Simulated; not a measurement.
# Fermi-contact shifts in LiFePO4

How far does Fe shift the 7Li, 31P and 17O resonances of LiFePO4 at 330 K?

Main program and level: unnamed code; DFT, PBEsol+U, plane-wave PAW, default files (PAW set soft_2), collinear spin, scalar-relativistic.

### Step 1. Set-up

The structure is tetragonal, space group P4_322 (No. 95). The conventional cell has a = 5.764 Å, b = 5.764 Å, c = 8.125 Å, α = 90.00°, β = 90.00°, γ = 90.00°. Nearest to Fe lie 6 O at 2.10 to 2.19 Å. P has 4 O at 1.56 to 1.57 Å nearest. O has 1 P at 1.57 Å and 2 Fe at 2.14 to 2.19 Å and 1 Li at 2.30 Å nearest. Nearest to O lie 1 P at 1.56 Å and 2 Li at 2.05 to 2.17 Å and 1 Fe at 2.10 Å. Li has 6 O at 2.05 to 2.30 Å nearest. Farther neighbours and most contacts between anions are not listed.

The cell is a computed entry of the Materials Project; it need not be the form that is stable at ambient conditions. The atoms were relaxed beforehand at this level of theory at fixed cell, with all moments parallel.

### Step 2. All moments parallel

The hyperfine field is read from the state with all Fe moments parallel, which stands for the saturated paramagnet. A Hubbard U holds the open shell closer to the ion than the plain functional does, which changes how much spin reaches the ligands.

Contents of input.yaml:

```yaml
crystal:
  lattice:
    - [5.76409, 0.0, 0.0]
    - [0.0, 5.76409, 0.0]
    - [0.0, 0.0, 8.124612]
  atoms:
    - { symbol: Fe, position: [0.5, 0.7658155557, 0.0], spin: 4.0 }
    - { symbol: Fe, position: [0.5, 0.2341844443, 0.5], spin: 4.0 }
    - { symbol: Fe, position: [0.7658155557, 0.5, 0.25], spin: 4.0 }
    - { symbol: Fe, position: [0.2341844443, 0.5, 0.75], spin: 4.0 }
    - { symbol: P, position: [0.7470150211, 0.7470150211, 0.625] }
    - { symbol: P, position: [0.2529849789, 0.7470150211, 0.375] }
    - { symbol: P, position: [0.7470150211, 0.2529849789, 0.875] }
    - { symbol: P, position: [0.2529849789, 0.2529849789, 0.125] }
    - { symbol: O, position: [0.5244965207, 0.7455830463, 0.7374915286] }
    - { symbol: O, position: [0.4755034793, 0.7455830463, 0.2625084714] }
    - { symbol: O, position: [0.7455830463, 0.4755034793, 0.9874915286] }
    - { symbol: O, position: [0.2544169537, 0.4755034793, 0.0125084714] }
    - { symbol: O, position: [0.7455830463, 0.5244965207, 0.5125084714] }
    - { symbol: O, position: [0.2544169537, 0.5244965207, 0.4874915286] }
    - { symbol: O, position: [0.5244965207, 0.2544169537, 0.7625084714] }
    - { symbol: O, position: [0.4755034793, 0.2544169537, 0.2374915286] }
    - { symbol: O, position: [0.7472699526, 0.0318291327, 0.985316009] }
    - { symbol: O, position: [0.2527300474, 0.0318291327, 0.014683991] }
    - { symbol: O, position: [0.0318291327, 0.7472699526, 0.264683991] }
    - { symbol: O, position: [0.9681708673, 0.7472699526, 0.735316009] }
    - { symbol: O, position: [0.0318291327, 0.2527300474, 0.235316009] }
    - { symbol: O, position: [0.9681708673, 0.2527300474, 0.764683991] }
    - { symbol: O, position: [0.7472699526, 0.9681708673, 0.514683991] }
    - { symbol: O, position: [0.2527300474, 0.9681708673, 0.485316009] }
    - { symbol: Li, position: [0.0, 0.7818000574, 0.0] }
    - { symbol: Li, position: [0.0, 0.2181999426, 0.5] }
    - { symbol: Li, position: [0.7818000574, 0.0, 0.25] }
    - { symbol: Li, position: [0.2181999426, 0.0, 0.75] }
magnetization:
  spin_polarized: true
kpoints:
  mp_grid: { grid: [4, 4, 3] }
scf:
  lower_state_search: "off"
  occupations: { method: fermi_dirac, width: 0.02 }
hamiltonian:
  xc: pbesol
  hubbard: [{ species: Fe, l: d, u_eff: 4 }]
output:
  efg:
    contact_densities: true
    quadrupole_moments_barn: { O: -0.02558, Li: -0.0401 }
  forces: false
  write_density: true
  write_potential: true
  elf: true
  volumetric_format: npy
```

The run is started by

```
dft run input.yaml --threads 4 --pin off --max-ram 16384MiB --backend cpu --events-out ev --progress --plain --runs-dir out
```

Numbers of over 12 decimals in the logs are rounded to 6 here.

Log:

```text
[a pick of lines, long numbers rounded; other set-up, energy and force rows are left out]
Functional definition: PBEsol
Crystal: 28 atoms, lattice volume = 269.938 Å³
Basis set: ecut = 420 eV, 5319 PW (Γ)
Symmetry: 8 space group operations
Magnetic group: BNS 95.135 (UNI 795), of the structure as read, at distance tolerance 6.5e-5 Å
k-points: 12 of 48
Functional: x = pbesol(κ = 0.804, μ = 0.123457), c = pbesol(β = 0.046)
SCF iter   1: F=—  HF=-30590.782312 eV  |F-HF|=—  |Δ(HF+E_count)|=         —  Δρ=3.61e-1 (↑8.84e-2 ↓3.61e-1)  dr2=6.22e2  dr2_m=5.13e1  M=4.391 μB ∫|m|=4.501 μB  β_m=0.30  ethr=3.10e-3  ⟨swp⟩=6.2  Hψ=13147  notcnv=0  defer=218
preconditioner: auto → Kerker (q_TF=auto, 2.578 Å⁻¹)  [metal: Δε(μ)=0.013 eV  Ē_g=14.914 eV  σ=0.020 eV  W_gap=0.16  n_scr=90 (ndim 8)  ℏωp=27.9 eV  f_vac=0.000  D(μ)=26.92/eV (n_scr^D=358)]
SCF iter   2: F=—  HF=-30559.459425 eV  |F-HF|=—  |Δ(HF+E_count)|=    3.13e1  Δρ=8.50e-2 (↑7.67e-2 ↓8.50e-2)  dr2=4.86e1  dr2_m=5.80e-1  M=16.000 μB ∫|m|=16.351 μB  β_m=0.30  ethr=3.10e-3  ⟨swp⟩=4.0  Hψ=7459  notcnv=0  defer=578
preconditioner: auto → Resta (q_TF=auto, 2.578 Å⁻¹)  ε∞=4.3  [insulator: Δε(μ)=0.075 eV  Ē_g=15.262 eV  σ=0.020 eV  W_gap=0.67  n_scr=90 (ndim 8)  ℏωp=27.9 eV  f_vac=0.000  D(μ)=1.70/eV (n_scr^D=2)  ε∞_Penn≈4.3]
SCF iter   3: F=—  HF=-30549.125794 eV  |F-HF|=—  |Δ(HF+E_count)|=    1.03e1  Δρ=4.75e-2 (↑3.63e-2 ↓4.75e-2)  dr2=1.34e1  dr2_m=4.58e-1  M=16.000 μB ∫|m|=16.231 μB  β_m=0.30  ethr=3.10e-3  ⟨swp⟩=3.0  Hψ=6376  notcnv=0  defer=593
SCF iter   4: F=—  HF=-30547.654205 eV  |F-HF|=—  |Δ(HF+E_count)|=    1.47e0  Δρ=3.65e-2 (↑1.86e-2 ↓3.65e-2)  dr2=4.52e0  dr2_m=6.41e-1  M=16.000 μB ∫|m|=16.208 μB  β_m=0.47  ethr=3.10e-3  ⟨swp⟩=2.7  Hψ=5445  notcnv=0  defer=597
SCF iter   5: F=—  HF=-30549.707985 eV  |F-HF|=—  |Δ(HF+E_count)|=    2.05e0  Δρ=2.03e-2 (↑8.94e-3 ↓2.03e-2)  dr2=9.24e-1  dr2_m=1.95e-1  M=16.000 μB ∫|m|=16.184 μB  β_m=0.70  ethr=2.35e-3  ⟨swp⟩=2.7  Hψ=4295  notcnv=0  defer=595
SCF iter   6: F=—  HF=-30550.592528 eV  |F-HF|=—  |Δ(HF+E_count)|=   8.85e-1  Δρ=2.59e-3 (↑1.82e-3 ↓2.59e-3)  dr2=3.09e-2  dr2_m=3.31e-3  M=16.000 μB ∫|m|=16.139 μB  β_m=0.72  ethr=4.81e-4  ⟨swp⟩=3.5  Hψ=6464  notcnv=0  defer=595
SCF iter   7: F=—  HF=-30550.597327 eV  |F-HF|=—  |Δ(HF+E_count)|=   4.80e-3  Δρ=1.57e-3 (↑1.57e-3 ↓1.47e-3)  dr2=1.65e-2  dr2_m=4.81e-4  M=16.000 μB ∫|m|=16.137 μB  β_m=0.72  ethr=1.61e-5  ⟨swp⟩=3.2  Hψ=5993  notcnv=0  defer=591
SCF iter   8: F=—  HF=-30550.596449 eV  |F-HF|=—  |Δ(HF+E_count)|=   8.78e-4  Δρ=6.67e-4 (↑3.36e-4 ↓6.67e-4)  dr2=1.82e-3  dr2_m=2.18e-4  M=16.000 μB ∫|m|=16.132 μB  β_m=0.86  ethr=8.58e-6  ⟨swp⟩=2.4  Hψ=5018  notcnv=0  defer=591
SCF iter   9: F=—  HF=-30550.598176 eV  |F-HF|=—  |Δ(HF+E_count)|=   1.73e-3  Δρ=4.75e-4 (↑1.83e-4 ↓4.75e-4)  dr2=4.26e-4  dr2_m=1.18e-4  M=16.000 μB ∫|m|=16.131 μB  β_m=0.93  ethr=9.50e-7  ⟨swp⟩=2.1  Hψ=4492  notcnv=0  defer=591
SCF iter  10: F=—  HF=-30550.599128 eV  |F-HF|=—  |Δ(HF+E_count)|=   9.51e-4  Δρ=4.06e-4 (↑2.02e-4 ↓4.06e-4)  dr2=3.67e-4  dr2_m=8.52e-5  M=16.000 μB ∫|m|=16.132 μB  β_m=0.97  ethr=2.22e-7  ⟨swp⟩=2.7  Hψ=5121  notcnv=0  defer=591
SCF iter  11: F=—  HF=-30550.600255 eV  |F-HF|=—  |Δ(HF+E_count)|=   1.13e-3  Δρ=3.40e-4 (↑1.12e-4 ↓3.40e-4)  dr2=1.90e-4  dr2_m=6.21e-5  M=16.000 μB ∫|m|=16.133 μB  β_m=0.98  ethr=1.91e-7  ⟨swp⟩=2.3  Hψ=5085  notcnv=0  defer=591
SCF iter  12: F=—  HF=-30550.601042 eV  |F-HF|=—  |Δ(HF+E_count)|=   7.87e-4  Δρ=3.11e-4 (↑1.42e-4 ↓3.11e-4)  dr2=2.19e-4  dr2_m=4.47e-5  M=16.000 μB ∫|m|=16.133 μB  β_m=0.22  ethr=9.90e-8  ⟨swp⟩=2.8  Hψ=5034  notcnv=0  defer=591
SCF iter  13: F=—  HF=-30550.601773 eV  |F-HF|=—  |Δ(HF+E_count)|=   7.31e-4  Δρ=2.29e-4 (↑4.97e-5 ↓2.29e-4)  dr2=3.99e-5  dr2_m=3.19e-5  M=16.000 μB ∫|m|=16.134 μB  β_m=0.53  ethr=9.90e-8  ⟨swp⟩=2.2  Hψ=4978  notcnv=0  defer=591
SCF iter  14: F=—  HF=-30550.603352 eV  |F-HF|=—  |Δ(HF+E_count)|=   1.58e-3  Δρ=1.64e-4 (↑2.82e-5 ↓1.64e-4)  dr2=2.66e-5  dr2_m=1.55e-5  M=16.000 μB ∫|m|=16.135 μB  β_m=0.92  ethr=2.08e-8  ⟨swp⟩=3.5  Hψ=6831  notcnv=0  defer=591
SCF iter  15: F=—  HF=-30550.603756 eV  |F-HF|=—  |Δ(HF+E_count)|=   4.04e-4  Δρ=1.02e-4 (↑2.09e-5 ↓1.02e-4)  dr2=8.35e-6  dr2_m=6.28e-6  M=16.000 μB ∫|m|=16.135 μB  β_m=0.96  ethr=1.38e-8  ⟨swp⟩=2.8  Hψ=5076  notcnv=0  defer=591
SCF iter  16: F=—  HF=-30550.604076 eV  |F-HF|=—  |Δ(HF+E_count)|=   3.21e-4  Δρ=5.29e-5 (↑2.83e-5 ↓5.29e-5)  dr2=6.44e-6  dr2_m=1.52e-6  M=16.000 μB ∫|m|=16.135 μB  β_m=0.98  ethr=4.35e-9  ⟨swp⟩=3.7  Hψ=7453  notcnv=0  defer=591
SCF iter  17: F=—  HF=-30550.604096 eV  |F-HF|=—  |Δ(HF+E_count)|=   1.97e-5  Δρ=3.67e-5 (↑3.08e-5 ↓3.67e-5)  dr2=6.03e-6  dr2_m=4.55e-7  M=16.000 μB ∫|m|=16.135 μB  β_m=0.98  ethr=3.35e-9  ⟨swp⟩=2.5  Hψ=5097  notcnv=0  defer=591
SCF iter  18: F=—  HF=-30550.604099 eV  |F-HF|=—  |Δ(HF+E_count)|=   3.55e-6  Δρ=1.45e-5 (↑3.41e-6 ↓1.45e-5)  dr2=3.21e-7  dr2_m=1.21e-7  M=16.000 μB ∫|m|=16.135 μB  β_m=0.99  ethr=3.14e-9  ⟨swp⟩=2.4  Hψ=5047  notcnv=0  defer=591
SCF iter  19: F=—  HF=-30550.604100 eV  |F-HF|=—  |Δ(HF+E_count)|=   4.84e-7  Δρ=7.72e-6 (↑3.60e-6 ↓7.72e-6)  dr2=1.01e-7  dr2_m=3.45e-8  M=16.000 μB ∫|m|=16.135 μB  β_m=0.83  ethr=5.21e-11  ⟨swp⟩=14.1  Hψ=17716  notcnv=0
[...]
electrostatic potential = -622.417459 V   contact ρ = 2142.143384 e/Å³   contact ρ_s (e/Å³): all electrons +0.855067, valence +0.932483
  atom  11  O  V_zz =   +10.955196   η = 0.2038   by run symmetry: allowed   C_q = -6.7760 MHz
            electrostatic potential = -622.417459 V   contact ρ = 2142.143384 e/Å³   contact ρ_s (e/Å³): all electrons +0.855067, valence +0.932483
  atom  12  O  V_zz =   +10.955196   η = 0.2038   by run symmetry: allowed   C_q = -6.7760 MHz
            electrostatic potential = -622.417459 V   contact ρ = 2142.143384 e/Å³   contact ρ_s (e/Å³): all electrons +0.855067, valence +0.932483
  atom  13  O  V_zz =   +10.955196   η = 0.2038   by run symmetry: allowed   C_q = -6.7760 MHz
            electrostatic potential = -622.417459 V   contact ρ = 2142.143384 e/Å³   contact ρ_s (e/Å³): all electrons +0.855067, valence +0.932483
  atom  14  O  V_zz =   +10.955196   η = 0.2038   by run symmetry: allowed   C_q = -6.7760 MHz
            electrostatic potential = -622.417459 V   contact ρ = 2142.143384 e/Å³   contact ρ_s (e/Å³): all electrons +0.855067, valence +0.932483
  atom  15  O  V_zz =   +10.955196   η = 0.2038   by run symmetry: allowed   C_q = -6.7760 MHz
            electrostatic potential = -622.417459 V   contact ρ = 2142.143384 e/Å³   contact ρ_s (e/Å³): all electrons +0.855067, valence +0.932483
  atom  16  O  V_zz =   +10.955196   η = 0.2038   by run symmetry: allowed   C_q = -6.7760 MHz
            electrostatic potential = -622.417459 V   contact ρ = 2142.143384 e/Å³   contact ρ_s (e/Å³): all electrons +0.855067, valence +0.932483
  atom  17  O  V_zz =   +10.688093   η = 0.1884   by run symmetry: allowed   C_q = -6.6108 MHz
            electrostatic potential = -622.645732 V   contact ρ = 2141.937307 e/Å³   contact ρ_s (e/Å³): all electrons +0.453523, valence +0.511374
  atom  18  O  V_zz =   +10.688093   η = 0.1884   by run symmetry: allowed   C_q = -6.6108 MHz
            electrostatic potential = -622.645732 V   contact ρ = 2141.937307 e/Å³   contact ρ_s (e/Å³): all electrons +0.453523, valence +0.511374
  atom  19  O  V_zz =   +10.688093   η = 0.1884   by run symmetry: allowed   C_q = -6.6108 MHz
            electrostatic potential = -622.645732 V   contact ρ = 2141.937307 e/Å³   contact ρ_s (e/Å³): all electrons +0.453523, valence +0.511374
  atom  20  O  V_zz =   +10.688093   η = 0.1884   by run symmetry: allowed   C_q = -6.6108 MHz
            electrostatic potential = -622.645732 V   contact ρ = 2141.937307 e/Å³   contact ρ_s (e/Å³): all electrons +0.453523, valence +0.511374
  atom  21  O  V_zz =   +10.688093   η = 0.1884   by run symmetry: allowed   C_q = -6.6108 MHz
            electrostatic potential = -622.645732 V   contact ρ = 2141.937307 e/Å³   contact ρ_s (e/Å³): all electrons +0.453523, valence +0.511374
  atom  22  O  V_zz =   +10.688093   η = 0.1884   by run symmetry: allowed   C_q = -6.6108 MHz
            electrostatic potential = -622.645732 V   contact ρ = 2141.937307 e/Å³   contact ρ_s (e/Å³): all electrons +0.453523, valence +0.511374
  atom  23  O  V_zz =   +10.688093   η = 0.1884   by run symmetry: allowed   C_q = -6.6108 MHz
            electrostatic potential = -622.645732 V   contact ρ = 2141.937307 e/Å³   contact ρ_s (e/Å³): all electrons +0.453523, valence +0.511374
  atom  24  O  V_zz =   +10.688093   η = 0.1884   by run symmetry: allowed   C_q = -6.6108 MHz
            electrostatic potential = -622.645732 V   contact ρ = 2141.937307 e/Å³   contact ρ_s (e/Å³): all electrons +0.453523, valence +0.511374
  atom  25  Li V_zz =    +0.212683   η = 0.0386   by run symmetry: allowed   C_q = -0.2062 MHz
            electrostatic potential = -170.517565 V   contact ρ = 92.887656 e/Å³   contact ρ_s (e/Å³): all electrons -0.006347, valence -0.006255
  atom  26  Li V_zz =    +0.212683   η = 0.0386   by run symmetry: allowed   C_q = -0.2062 MHz
            electrostatic potential = -170.517565 V   contact ρ = 92.887656 e/Å³   contact ρ_s (e/Å³): all electrons -0.006347, valence -0.006255
  atom  27  Li V_zz =    +0.212683   η = 0.0386   by run symmetry: allowed   C_q = -0.2062 MHz
            electrostatic potential = -170.517565 V   contact ρ = 92.887656 e/Å³   contact ρ_s (e/Å³): all electrons -0.006347, valence -0.006255
  atom  28  Li V_zz =    +0.212683   η = 0.0386   by run symmetry: allowed   C_q = -0.2062 MHz
            electrostatic potential = -170.517565 V   contact ρ = 92.887656 e/Å³   contact ρ_s (e/Å³): all electrons -0.006347, valence -0.006255
--- Band table (eV; the first three rows and the last of 24) ---
  k-point 0 ↑: bands = ["-80.3043", "-80.3032", "-80.3032", "-80.3021", "-46.9567", "-46.9567", "-46.9551", "-46.9551", "-46.9527", "-46.9462", "-46.9462", "-46.9426", "-45.5485", "-45.5353", "-45.5353", "-45.5220", "-35.5238", "-35.5103", "-35.5103", "-35.4967", "-13.4267", "-12.9761", "-12.9761", "-12.5610", "-10.7692", "-10.7577", "-10.7295", "-10.7295", "-10.6872", "-10.6386", "-10.6386", "-10.4702", "-10.4652",  [...]
  k-point 1 ↑: bands = ["-80.3042", "-80.3038", "-80.3027", "-80.3022", "-46.9567", "-46.9561", "-46.9560", "-46.9554", "-46.9512", "-46.9486", "-46.9442", "-46.9430", "-45.5468", "-45.5419", "-45.5287", "-45.5238", "-35.5220", "-35.5170", "-35.5035", "-35.4985", "-13.3602", "-13.1888", "-12.7748", "-12.6213", "-10.7795", "-10.7773", "-10.7366", "-10.7017", "-10.6829", "-10.6634", "-10.5735", "-10.4969", "-10.4641",  [...]
  k-point 2 ↑: bands = ["-80.3043", "-80.3033", "-80.3032", "-80.3021", "-46.9567", "-46.9567", "-46.9551", "-46.9551", "-46.9527", "-46.9462", "-46.9461", "-46.9426", "-45.5485", "-45.5353", "-45.5353", "-45.5220", "-35.5237", "-35.5102", "-35.5100", "-35.4966", "-13.3563", "-13.0273", "-12.9220", "-12.6254", "-10.8927", "-10.7689", "-10.7274", "-10.7116", "-10.7034", "-10.6171", "-10.5824", "-10.4976", "-10.4578",  [...]
  k-point 11 ↓: bands = ["-76.0902", "-76.0896", "-76.0881", "-76.0877", "-42.5335", "-42.5334", "-42.5306", "-42.5288", "-42.5273", "-42.5250", "-42.5214", "-42.5209", "-42.0328", "-42.0269", "-42.0109", "-42.0050", "-35.5233", "-35.5184", "-35.5049", "-35.4998", "-12.9074", "-12.8892", "-12.8674", "-12.8480", "-10.8113", "-10.7982", "-10.6543", "-10.6386", "-10.5231", "-10.4987", "-10.4647", "-10.4314", "-10.3382", [...]
Occupation matrices written to <dir>
[key lines of the parts left out:]
SCF converged after 20 iterations
Magnetization: 16.0000 μB (104.0000 up, 88.0000 down)
Free energy (F): -30550.604100 eV
Fermi energy:    9.525541 eV
```

It took 71 s on 4 threads of Arm Neoverse V1, shared host; peak memory 1.5 GiB.

The cell holds 16.00 μB on 4 Fe, so S = 2.00. The contact field is B = (2μ₀/3) μB ρ_s, 7.769 T for 1 e/Å³, and A_iso = γB/(2πS) sums over all ions. The valence part leaves out the polarisation of the shells that the files keep in the core (H has none; for Li and Na most or all inner electrons count as valence):

```csv
site,atom,atoms in cell,links to Fe,field (T),valence part (T),A_iso (MHz)
Li,25,4,4 Fe through links of 80 to 88° (8),-0.0493,-0.0486,-0.408
P,5,4,6 Fe through links of 129 to 131° (6),2.49,2.45,21.5
O(1),9,8,bonded to 2 Fe at 2.14 to 2.19 Å,6.64,7.24,-19.2
O(2),17,8,bonded to 1 Fe at 2.10 Å,3.52,3.97,-10.2
```

Spin density in the ac plane at fractional y = 0.234, with atoms of Fe and P and O and Li within 0.2 Å of it.

Ten even steps from '_' (0.0 e/Å³) to '@' (6.5 e/Å³), each cell a mean:
```
________________________________
________________________________
________________________________
________________________________
________________________________
________________________________
________________________________
________________________________
________________________________
______________..--..____________
______________**@@--____________
____________..++**..____________
______________....______________
________________________________
________________________________
________________________________
________________________________
________________________________
________________________________
________________________________
________________________________
________________________________
```
Columns run along a (5.8 Å), rows up along c (8.1 Å). Atoms in or near the plane, at fractional coordinates: Fe at (0.50, 0.50), P at (0.75, 0.88), P at (0.25, 0.12), O at (0.52, 0.76), O at (0.48, 0.24), O at (0.03, 0.24), O at (0.97, 0.76), Li at (0.00, 0.50).

(Part 1 of 2 ends here.)

[Logs are printed without paths, hosts, clocks, repeated set-up lines and the standing remarks that a program may print on its own settings, such as how far it seeks lower states.]

[Hosts, paths, dates, database ids (printed as entryN), source tags and the programs' standing remarks are cut or masked in the printed files.]
